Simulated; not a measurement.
# F_i (8-fold void) (+1) in a 54-atom cell of LiF (Fm-3m)

How does the lattice of LiF (Fm-3m) respond to F_i (8-fold void) at charge +1, and which states lie at the filling edge? The model is a cell of 54 host atoms with 1 F put in.

Main program and level: unnamed code; plane-wave PAW DFT, PBEsol and r2SCAN; relaxation and single points of a defect supercell at fixed charge in a uniform background.

## 1. The starting structure

The cell holds 55 atoms: 27 Li and 28 F. Its edges and angles: a = 8.499 Å, b = 8.499 Å, c = 8.499 Å, α = 60.0°, β = 60.0°, γ = 60.0°. It derives from LiF (space group Fm-3m). Nearest the centre at fractional (0.083, 0.750, 0.750): F55 at 0.00 Å, Li17 at 1.73 Å, F54 at 1.73 Å, F16 at 1.73 Å, F12 at 1.73 Å, Li5 at 1.73 Å, Li13 at 1.73 Å, Li35 at 1.73 Å. The cell carries charge +1.

Coordinates:

```xyz
55
Lattice="0.0000 6.0099 6.0099 6.0099 0.0000 6.0099 6.0099 6.0099 0.0000" Properties=species:S:1:pos:R:3 pbc="T T T"
Li    0.0000    0.0000    0.0000
F     2.0033    2.0033    2.0033
Li    2.0033    2.0033    0.0000
F     4.0066    4.0066    2.0033
Li    4.0066    4.0066    0.0000
F     6.0099    6.0099    2.0033
Li    2.0033    0.0000    2.0033
F     4.0066    2.0033    4.0066
Li    4.0066    2.0033    2.0033
F     6.0099    4.0066    4.0066
Li    6.0099    4.0066    2.0033
F     8.0132    6.0099    4.0066
Li    4.0066    0.0000    4.0066
F     6.0099    2.0033    6.0099
Li    6.0099    2.0033    4.0066
F     8.0132    4.0066    6.0099
Li    8.0132    4.0066    4.0066
F    10.0165    6.0099    6.0099
Li    0.0000    2.0033    2.0033
F     2.0033    4.0066    4.0066
Li    2.0033    4.0066    2.0033
F     4.0066    6.0099    4.0066
Li    4.0066    6.0099    2.0033
F     6.0099    8.0132    4.0066
Li    2.0033    2.0033    4.0066
F     4.0066    4.0066    6.0099
Li    4.0066    4.0066    4.0066
F     6.0099    6.0099    6.0099
Li    6.0099    6.0099    4.0066
F     8.0132    8.0132    6.0099
Li    4.0066    2.0033    6.0099
F     6.0099    4.0066    8.0132
Li    6.0099    4.0066    6.0099
F     8.0132    6.0099    8.0132
Li    8.0132    6.0099    6.0099
F    10.0165    8.0132    8.0132
Li    0.0000    4.0066    4.0066
F     2.0033    6.0099    6.0099
Li    2.0033    6.0099    4.0066
F     4.0066    8.0132    6.0099
Li    4.0066    8.0132    4.0066
F     6.0099   10.0165    6.0099
Li    2.0033    4.0066    6.0099
F     4.0066    6.0099    8.0132
Li    4.0066    6.0099    6.0099
F     6.0099    8.0132    8.0132
Li    6.0099    8.0132    6.0099
F     8.0132   10.0165    8.0132
Li    4.0066    4.0066    8.0132
F     6.0099    6.0099   10.0165
Li    6.0099    6.0099    8.0132
F     8.0132    8.0132   10.0165
Li    8.0132    8.0132    8.0132
F    10.0165   10.0165   10.0165
F     9.0148    5.0082    5.0082
```

Screening for the image-charge correction: ε∞ = 2.09, ε0 = 9.46, from a response run on this crystal (DFPT, PBEsol) at that run's own cell.

The cell's shortest repeat is 8.5 Å.

## 2. Relaxing the atoms, PBEsol

Each atom starts 0.05 Å or so off its site in a random direction: a symmetric start keeps its symmetry, and would miss off-centre moves and Jahn–Teller distortions. Forces are taken at one point at (¼, ¼, ¼). The cell holds 1 electron fewer than the neutral one, with a uniform background that keeps it neutral on the whole.

qp1.relax/input.yaml

```yaml
crystal:
  lattice:
    - [0.0, 2.00329385, 2.00329385]
    - [2.00329385, 0.0, 2.00329385]
    - [2.00329385, 2.00329385, 0.0]
  atoms:
    - { symbol: Li, position: [0.0, 0.0, 0.0] }
    - { symbol: F, position: [0.5, 0.5, 0.5] }
  supercell: [3, 3, 3]
  defects: [{ interstitial: { symbol: F, position: [0.083333, 0.75, 0.75] } }]
total_charge: 1
basis:
  ecutwfc: 420
  xc_grid: 2
hamiltonian:
  xc: pbesol
  pseudopotentials: { kind: paw, paw: { folder: soft_1 }, xc_functional: pbe }
kpoints:
  mp_grid: { grid: [1, 1, 1], shift: [0.25, 0.25, 0.25] }
scf:
  occupations: { method: fixed }
  max_iter: 80
output:
  forces: true
  charged_corrections: { epsilon: 2.09, static_epsilon: 9.46 }
relax:
  f_tol: 0.02
  max_steps: 80
  random_displacement: { amplitude: 0.05, seed: 911 }
checkpoint:
  write: "../qp1.relax.run"
  compress: false
  write_wavefunctions: true
  write_every: 100000
```

On the command line:

```sh
$ dft run input.yaml --threads 4 --pin off --max-ram 7536MiB --backend cpu --events-out ev --progress --plain --runs-dir out
```

Numbers of over 12 decimals in the logs are rounded to 6 here.

Log:

```text
[... repeated set-up lines and file paths are left out, and long positions are rounded to six places ...]
Engine: dft, x86_64-unknown-linux-gnu
Pseudopotentials: kind: paw
Pseudopotential: Li, paw, valence charge 3, recommended cutoff 420 eV (normal), soft_1/Li.paw
Pseudopotential: F, paw, valence charge 7, recommended cutoff 420 eV (normal), soft_1/F.paw
Functional definition: PBEsol
  exchange = pbesol_x
  correlation = pbesol_c
Crystal: 55 atoms, lattice volume = 434.138 Å³
Basis set: ecut = 420 eV, 8441 PW (Γ), exchange–correlation on 120×120×120 points (8 copies of the dense FFT grid, shifted against one another)
Bands: 193, of which v1, the nominal top of the filled ones, is band 138 counted from 1 (137 counted from 0)
Symmetry: 1 space group operations
k-points: 1
Non-local potential: Li, projectors of the file, l = 0: 3, l = 1: 2, l = 2: 1
Non-local potential: F, projectors of the file, l = 0: 2, l = 1: 2, l = 2: 1
PAW form: soft (Blöchl's): semilocal exchange-correlation on the pseudo side does not see the compensation charge
PAW frozen core: F, regenerated for the run's functional, and the local potential with it (the file was generated under x = pbe(κ = 0.804, μ = 0.219515), c = pbe(β = 0.066725))
PAW one-centre angular grid: Li, 110 points (default); XC on 64 Gauss nodes
PAW one-centre angular grid: F, 110 points (default); XC on 64 Gauss nodes
Initial density: superposition of atomic densities (chi_scale 0.1, normalization cell, long waves kept (reshape's long-wave potential 0.29 eV rms))
Initial wavefunctions: pseudopotential atomic-orbital guess
Functional: x = pbesol(κ = 0.804, μ = 0.123457), c = pbesol(β = 0.046)
SCF iter   1: F=—  HF=-27969.510768 eV  |F-HF|=—  |Δ(HF+E_count)|=         —  Δρ=7.72e-2  dr2=1.88e1  ethr=3.10e-3  ⟨swp⟩=4.0  Hψ=581  notcnv=0  defer=50
preconditioner: auto → Resta (q_TF=auto, 2.530 Å⁻¹)  ε∞=2.8  [insulator: Δε(μ)=0.298 eV  Ē_g=19.740 eV  n_scr=112 (ndim 8)  ℏωp=26.6 eV  f_vac=0.000  ε∞_Penn≈2.8]
SCF iter   2: F=—  HF=-27970.294366 eV  |F-HF|=—  |Δ(HF+E_count)|=   7.84e-1  Δρ=7.59e-2  dr2=1.56e1  ethr=3.10e-3  ⟨swp⟩=3.0  Hψ=316  notcnv=0  defer=52
SCF iter   3: F=—  HF=-27970.928374 eV  |F-HF|=—  |Δ(HF+E_count)|=   6.34e-1  Δρ=5.87e-2  dr2=1.04e1  ethr=3.10e-3  ⟨swp⟩=3.0  Hψ=315  notcnv=0  defer=53
SCF iter   4: F=—  HF=-27969.904595 eV  |F-HF|=—  |Δ(HF+E_count)|=    1.02e0  Δρ=5.15e-2  dr2=6.00e0  ethr=3.10e-3  ⟨swp⟩=2.0  Hψ=313  notcnv=0  defer=53
SCF iter   5: F=—  HF=-27969.725655 eV  |F-HF|=—  |Δ(HF+E_count)|=   1.79e-1  Δρ=4.91e-2  dr2=6.40e0  ethr=2.17e-3  ⟨swp⟩=2.0  Hψ=202  notcnv=0  defer=53
SCF iter   6: F=—  HF=-27969.245975 eV  |F-HF|=—  |Δ(HF+E_count)|=   4.80e-1  Δρ=4.01e-2  dr2=3.84e0  ethr=2.17e-3  ⟨swp⟩=2.0  Hψ=148  notcnv=0  defer=50
SCF iter   7: F=—  HF=-27969.192283 eV  |F-HF|=—  |Δ(HF+E_count)|=   5.37e-2  Δρ=2.77e-2  dr2=1.46e0  ethr=1.39e-3  ⟨swp⟩=2.0  Hψ=202  notcnv=0  defer=46
SCF iter   8: F=—  HF=-27969.202008 eV  |F-HF|=—  |Δ(HF+E_count)|=   9.73e-3  Δρ=4.13e-2  dr2=4.59e0  ethr=5.28e-4  ⟨swp⟩=2.0  Hψ=148  notcnv=0  defer=46  recentre
SCF iter   9: F=—  HF=-27969.217659 eV  |F-HF|=—  |Δ(HF+E_count)|=   1.57e-2  Δρ=3.09e-2  dr2=1.81e0  ethr=5.28e-4  ⟨swp⟩=1.0  Hψ=201  notcnv=0  defer=46
SCF iter  10: F=—  HF=-27969.209877 eV  |F-HF|=—  |Δ(HF+E_count)|=   7.78e-3  Δρ=3.05e-2  dr2=1.85e0  ethr=5.28e-4  ⟨swp⟩=1.0  Hψ=147  notcnv=0  defer=46
[...]
SCF iter  74: F=—  HF=-27969.111519 eV  |F-HF|=—  |Δ(HF+E_count)|=   3.81e-4  Δρ=2.17e-2  dr2=8.81e-1  ethr=8.08e-5  ⟨swp⟩=1.0  Hψ=147  notcnv=0  defer=46
SCF iter  75: F=—  HF=-27969.111354 eV  |F-HF|=—  |Δ(HF+E_count)|=   1.65e-4  Δρ=2.86e-2  dr2=1.74e0  ethr=8.08e-5  ⟨swp⟩=1.0  Hψ=147  notcnv=0  defer=46
SCF iter  76: F=—  HF=-27969.111318 eV  |F-HF|=—  |Δ(HF+E_count)|=   3.55e-5  Δρ=2.82e-2  dr2=1.60e0  ethr=8.08e-5  ⟨swp⟩=1.0  Hψ=147  notcnv=0  defer=46
SCF iter  77: F=—  HF=-27969.111526 eV  |F-HF|=—  |Δ(HF+E_count)|=   2.08e-4  Δρ=2.32e-2  dr2=1.04e0  ethr=8.08e-5  ⟨swp⟩=1.0  Hψ=147  notcnv=0  defer=46
SCF iter  78: F=—  HF=-27969.111950 eV  |F-HF|=—  |Δ(HF+E_count)|=   4.24e-4  Δρ=2.57e-2  dr2=1.24e0  ethr=8.08e-5  ⟨swp⟩=1.0  Hψ=344  notcnv=0
SCF iter  79: F=—  HF=-27969.111951 eV  |F-HF|=—  |Δ(HF+E_count)|=   1.18e-6  Δρ=2.16e-2  dr2=8.75e-1  ethr=8.08e-5  ⟨swp⟩=1.0  Hψ=344  notcnv=0
SCF iter  80: F=—  HF=-27969.111953 eV  |F-HF|=—  |Δ(HF+E_count)|=   1.32e-6  Δρ=2.87e-2  dr2=1.70e0  ethr=8.08e-5  ⟨swp⟩=1.0  Hψ=344  notcnv=0
Error: did not converge after 80 iterations: dr2 = 1.70e0 (threshold 1.00e-5), under the density mixer `msr1`, which `scf.mixing.algorithm: auto` chose by the deck's other keys (type `scf.mixing.algorithm: msr1` to keep it); [...]
```

The job ended after 18 s (4 threads of AMD EPYC 7R13 (Zen 3), shared host; peak memory 0.76 GiB).

Reading the cycles: dr2 is the Hartree energy of the density residual (eV), the measure of convergence; HF is the Harris–Foulkes estimate of the energy, which meets the free energy F at convergence.

Residual by cycle:

cycle, log10 residual and a bar from the least value:
```
        1        1.3 ##############################
        8        0.7 ####################
       15        0.4 ###############
       23        0.6 ###################
       30        0.0 #########
       37       -0.6 
       44        0.0 #########
       51        0.1 ###########
       58        0.1 ###########
       66        0.0 ##########
       73        0.0 ##########
       80        0.2 #############
```

No converged result was reached; the numbers in the log don't describe the system.

After 80 cycles the residual stands at 1.7, against 1.2 at cycle 41 and a least value of 0.22. The cap of 80 cycles in the input ended the loop.

The program's message: “Error: did not converge after 80 iterations: dr2 = 1.70e0 (threshold 1.00e-5), under the density mixer `msr1`, which `scf.mixing.algorithm: auto` chose by the deck's other keys (type `scf.mixing.algor …”

## 3. Geometry

Random displacements of about 0.05 Å break the site symmetry at the start, so that the relaxation can reach a distorted minimum if there is one. Forces are taken at one point at (¼, ¼, ¼). The cell holds 1 electron fewer than the neutral one, with a uniform background that keeps it neutral on the whole.

Run again with a Fermi–Dirac width of 0.01 eV in place of fixed occupations.

qp1.relax_smeared/input.yaml, as its differences from qp1.relax/input.yaml of step 2:

```diff
@@ -20,3 +20,3 @@
 scf:
-  occupations: { method: fixed }
+  occupations: { method: fermi_dirac, width: 0.01 }
   max_iter: 80
@@ -30,3 +30,3 @@
 checkpoint:
-  write: "../qp1.relax.run"
+  write: "../qp1.relax_smeared.run"
   compress: false
```

Log:

```text
[...]
Crystal: 55 atoms, lattice volume = 434.138 Å³
Basis set: ecut = 420 eV, 8441 PW (Γ), exchange–correlation on 120×120×120 points (8 copies of the dense FFT grid, shifted against one another)
Bands: 193, of which v1, the nominal top of the filled ones, is band 138 counted from 1 (137 counted from 0)
Symmetry: 1 space group operations
k-points: 1
[...]
SCF iter   1: F=—  HF=-27969.510496 eV  |F-HF|=—  |Δ(HF+E_count)|=         —  Δρ=7.73e-2  dr2=1.88e1  ethr=3.10e-3  ⟨swp⟩=6.0  Hψ=858  notcnv=0  defer=16
[...]
SCF iter  30: F=-27969.142507 eV  HF=-27969.142514 eV  |F-HF|=6.67e-6  |Δ(HF+E_count)|=   6.00e-8  Δρ=4.30e-5  dr2=7.22e-6  ethr=3.62e-9  ⟨swp⟩=1.0  Hψ=345  notcnv=0
SCF 1 converged in 30 iterations: F = -27969.142507 eV  dr2 = 7.22e-6
[...]
relax step   1: F+E_penalty+E_count = -27969.14250683 eV  Δ(F+E_penalty+E_count) = +0.000e0 eV  max|allowed force component| = 3.514e0 eV/Å  Δτ_max = 0.0000 Å  (30 SCF iters, dr2 threshold 1.00e-5 eV, accepted)
[... the SCF cycles and remarks between the steps are left out from here to the last step ...]
relax step   2: F+E_penalty+E_count = -27971.83297570 eV  Δ(F+E_penalty+E_count) = -2.690e0 eV  max|allowed force component| = 1.778e0 eV/Å  Δτ_max = 0.1497 Å  (20 SCF iters, dr2 threshold 1.00e-4 eV, accepted)
relax step   3: F+E_penalty+E_count = -27973.20554456 eV  Δ(F+E_penalty+E_count) = -1.373e0 eV  max|allowed force component| = 1.487e0 eV/Å  Δτ_max = 0.2000 Å  (14 SCF iters, dr2 threshold 1.00e-4 eV, accepted)
relax step   4: F+E_penalty+E_count = -27973.92761065 eV  Δ(F+E_penalty+E_count) = -7.221e-1 eV  max|allowed force component| = 1.417e0 eV/Å  Δτ_max = 0.2000 Å  (8 SCF iters, dr2 threshold 1.00e-4 eV, accepted)
relax step   5: F+E_penalty+E_count = -27974.34022024 eV  Δ(F+E_penalty+E_count) = -4.126e-1 eV  max|allowed force component| = 8.441e-1 eV/Å  Δτ_max = 0.1947 Å  (7 SCF iters, dr2 threshold 1.00e-4 eV, accepted)
relax step   6: F+E_penalty+E_count = -27974.57840219 eV  Δ(F+E_penalty+E_count) = -2.382e-1 eV  max|allowed force component| = 5.335e-1 eV/Å  Δτ_max = 0.2000 Å  (6 SCF iters, dr2 threshold 1.00e-4 eV, accepted)
relax step   7: F+E_penalty+E_count = -27974.76185302 eV  Δ(F+E_penalty+E_count) = -1.835e-1 eV  max|allowed force component| = 1.312e-1 eV/Å  Δτ_max = 0.2000 Å  (6 SCF iters, dr2 threshold 1.00e-4 eV, accepted)
relax step   8: F+E_penalty+E_count = -27974.78714491 eV  Δ(F+E_penalty+E_count) = -2.529e-2 eV  max|allowed force component| = 1.020e-1 eV/Å  Δτ_max = 0.0677 Å  (6 SCF iters, dr2 threshold 1.08e-6 eV, accepted)
relax step   9: F+E_penalty+E_count = -27974.78867496 eV  Δ(F+E_penalty+E_count) = -1.530e-3 eV  max|allowed force component| = 3.410e-2 eV/Å  Δτ_max = 0.0259 Å  (6 SCF iters, dr2 threshold 6.50e-7 eV, accepted)
relax step  10: F+E_penalty+E_count = -27974.78959979 eV  Δ(F+E_penalty+E_count) = -9.248e-4 eV  max|allowed force component| = 2.385e-2 eV/Å  Δτ_max = 0.0372 Å  (7 SCF iters, accepted)
relax step  11: F+E_penalty+E_count = -27974.78620971 eV  Δ(F+E_penalty+E_count) = +3.390e-3 eV  max|allowed force component| = 1.937e-1 eV/Å  Δτ_max = 0.1956 Å  (9 SCF iters, rejected (line search))
relax step  12: F+E_penalty+E_count = -27974.79005825 eV  Δ(F+E_penalty+E_count) = -4.585e-4 eV  max|allowed force component| = 3.481e-2 eV/Å  Δτ_max = 0.0879 Å  (8 SCF iters, accepted)
relax step  13: F+E_penalty+E_count = -27974.79144697 eV  Δ(F+E_penalty+E_count) = -1.389e-3 eV  max|allowed force component| = 2.272e-2 eV/Å  Δτ_max = 0.0358 Å  (6 SCF iters, dr2 threshold 5.93e-7 eV, accepted)
relax step  14: F+E_penalty+E_count = -27974.79185440 eV  Δ(F+E_penalty+E_count) = -4.074e-4 eV  max|allowed force component| = 7.846e-2 eV/Å  Δτ_max = 0.0683 Å  (8 SCF iters, accepted)
relax step  15: F+E_penalty+E_count = -27974.79116728 eV  Δ(F+E_penalty+E_count) = +6.871e-4 eV  max|allowed force component| = 3.174e-2 eV/Å  Δτ_max = 0.0601 Å  (6 SCF iters, dr2 threshold 2.62e-6 eV, rejected (line search))
relax step  16: F+E_penalty+E_count = -27974.79367494 eV  Δ(F+E_penalty+E_count) = -1.821e-3 eV  max|allowed force component| = 2.161e-2 eV/Å  Δτ_max = 0.0300 Å  (8 SCF iters, accepted)
relax step  17: F+E_penalty+E_count = -27974.79450527 eV  Δ(F+E_penalty+E_count) = -8.303e-4 eV  max|allowed force component| = 5.506e-3 eV/Å  Δτ_max = 0.0530 Å  (7 SCF iters, accepted)
relax step  18: F+E_penalty+E_count = -27974.79376478 eV  Δ(F+E_penalty+E_count) = +7.405e-4 eV  max|allowed force component| = 5.174e-2 eV/Å  Δτ_max = 0.1318 Å  (8 SCF iters, rejected (line search))
relax step  19: F+E_penalty+E_count = -27974.79493217 eV  Δ(F+E_penalty+E_count) = -4.269e-4 eV  max|allowed force component| = 8.600e-3 eV/Å  Δτ_max = 0.0472 Å  (8 SCF iters, accepted)
SCF iter   1: F=—  HF=-27974.841084 eV  |F-HF|=—  |Δ(HF+E_count)|=         —  Δρ=1.79e-2  dr2=4.52e-1  ethr=1.74e-3  ⟨swp⟩=4.0  Hψ=398  notcnv=0  defer=5
[...]
SCF iter   7: F=-27974.795170 eV  HF=-27974.795170 eV  |F-HF|=6.77e-8  |Δ(HF+E_count)|=   9.25e-8  Δρ=4.64e-6  dr2=9.76e-8  ethr=3.62e-11  ⟨swp⟩=4.0  Hψ=514  notcnv=0
SCF 20 converged in 7 iterations: F = -27974.795170 eV  dr2 = 9.76e-8
relax step  20: F+E_penalty+E_count = -27974.79516990 eV  Δ(F+E_penalty+E_count) = -2.377e-4 eV  max|allowed force component| = 1.312e-2 eV/Å  Δτ_max = 0.0732 Å  (7 SCF iters, accepted)
NSCF: frozen V_eff on 1 k-points
the band table was solved once a step of the walk had ended and its energy, with any forces and stress, was formed, with the checks that follow a solve (865 applications of the Hamiltonian). They found nothing against the state; [...]
SCF converged after 7 iterations
Free energy (F): -27974.795170 eV
[...]
Internal energy: -27974.795170 eV  (E = F + TS)
E sigma→0 (E₀):  -27974.795170 eV
Fermi energy:    1.621474 eV
[...]
--- Forces (eV/Å), atoms counted from 1 ---
  atom   1  Li    -0.00326642    -0.00141388     0.00179315
  atom   2  F     -0.00112762    -0.00319425     0.00339662
  [... 2 atoms left out ...]
  atom   5  Li    -0.00091729     0.00467351    -0.00063263
  [... 6 atoms left out ...]
  atom  12  F      0.00224663     0.01094961    -0.01148268
  atom  13  Li     0.00025364    -0.00129326     0.00574817
  [... 2 atoms left out ...]
  atom  16  F      0.00170187    -0.00126620     0.00095247
  atom  17  Li    -0.00152800     0.01176600     0.01311678
  atom  18  F     -0.00491956     0.00347668    -0.00328138
  [... 16 atoms left out ...]
  atom  35  Li     0.00075072    -0.01308355    -0.01110718
  [... 12 atoms left out ...]
  atom  48  F      0.00217213    -0.00045647    -0.00584024
  [... 5 atoms left out ...]
  atom  54  F     -0.00519831     0.00310772    -0.00370048
  atom  55  F      0.00828287    -0.00807976     0.00537757
  max |Σ_I F_I| component: 1.84e-4 eV/Å
--- Charged-cell corrections in eV (Makov–Payne, q = +1.000 e, ε = 9.460) ---
  F (periodic)     = -27974.795170  (uncorrected; the corrections below are reported, never added to it)
  E_corr1          = +0.290309  (monopole, q²α_M/2εL)
  F Makov-Payne    = -27974.504861  (F + E_corr1; no measured alignment; for a localised charge, not one spread in a band: unchecked)
  no potential alignment in this run, which stands beside a crystal: run the host's input off dft write-host-input, and read the two finished runs by dft place-levels (neither reads a slab, a wire or a sheet, whose cell leaves a vacuum)
--- Band table (eV) ---
[...]
--- Relaxed structure (20 steps of the walk, 17 accepted, 0 SCFs on fresh bases) ---
  F+E_penalty+E_count = -27974.79516990 eV   max|allowed force component| = 1.312e-2 eV/Å
  atoms:
    - { symbol: Li, position: [0.002038, -0.002386, -0.000822] }
    - { symbol: F, position: [0.166430, 0.166780, 0.168419] }
    [... 2 atoms left out ...]
    - { symbol: Li, position: [-0.007105, 0.008442, 0.673629] }
    [... 6 atoms left out ...]
    - { symbol: F, position: [0.166530, 0.460674, 0.874358] }
    - { symbol: Li, position: [-0.007152, 0.672186, 0.009954] }
    [... 2 atoms left out ...]
    - { symbol: F, position: [0.166505, 0.872336, 0.462720] }
    - { symbol: Li, position: [-0.046527, 0.666586, 0.667836] }
    - { symbol: F, position: [0.171445, 0.834155, 0.835492] }
    [... 16 atoms left out ...]
    - { symbol: Li, position: [0.379295, 0.667432, 0.668764] }
    [... 12 atoms left out ...]
    - { symbol: F, position: [0.828577, 0.496298, 0.838758] }
    [... 5 atoms left out ...]
    - { symbol: F, position: [0.827168, 0.834132, 0.835459] }
    - { symbol: F, position: [0.166559, 0.666306, 0.668681] }
```

It took 85 s on 4 threads; peak memory 0.87 GiB; 5 min of CPU time.

Relaxation path:

```csv
step,energy less that of the first step (eV),largest force component (eV/Å)
1,0.0000,3.5140
2,-2.6905,1.7778
3,-4.0630,1.4865
4,-4.7851,1.4168
5,-5.1977,0.8441
6,-5.4359,0.5335
7,-5.6193,0.1311
8,-5.6446,0.1020
9,-5.6462,0.0341
10,-5.6471,0.0239
11,-5.6437,0.1937
12,-5.6476,0.0348
13,-5.6489,0.0227
14,-5.6493,0.0785
15,-5.6487,0.0317
16,-5.6512,0.0216
17,-5.6520,0.0055
18,-5.6513,0.0517
19,-5.6524,0.0086
20,-5.6527,0.0131
```

Relaxation steps 11, 15, 18 were tried and not accepted.

The atoms that moved most (Å, from the sites as typed, ahead of the random displacement, the mean shift of all atoms taken out):

```csv
atom,dx,dy,dz,length
F55,-0.984,0.003,-0.002,0.984
Li35,0.024,0.280,0.281,0.398
Li17,0.014,-0.281,-0.280,0.397
F12,0.017,0.237,-0.237,0.336
F16,0.018,-0.234,0.234,0.331
Li25,0.019,0.161,0.065,0.174
Li7,0.018,-0.065,-0.161,0.174
Li21,0.019,0.064,0.160,0.173
```

The largest force component ends at 0.0131 eV/Å, within the tolerance of 0.02 eV/Å. The energy fell by 5.65 eV, counted from the randomly displaced start.

Neighbours of F55 at the end:

```csv
atom,distance (Å)
F12,1.748
F16,1.751
Li35,1.813
Li17,1.813
F28,2.484
F10,2.485
F54,2.487
F18,2.488
Li29,2.525
Li13,2.527
Li33,2.529
Li5,2.531
```

[end of part 1 of 2]

[Logs are printed without paths, hosts, clocks, repeated set-up lines and the standing remarks that a program may print on its own settings, such as how far it seeks lower states.]

[Hosts, paths, dates, database ids (printed as entryN), source tags and the programs' standing remarks are cut or masked in the printed files.]

[A defect's name tells the site on which it was built; relaxed atoms can leave that site.]

[For some hosts the program warned that the k-mesh of the response run may be too coarse for force constants and the static dielectric constant; such warnings are not shown here.]
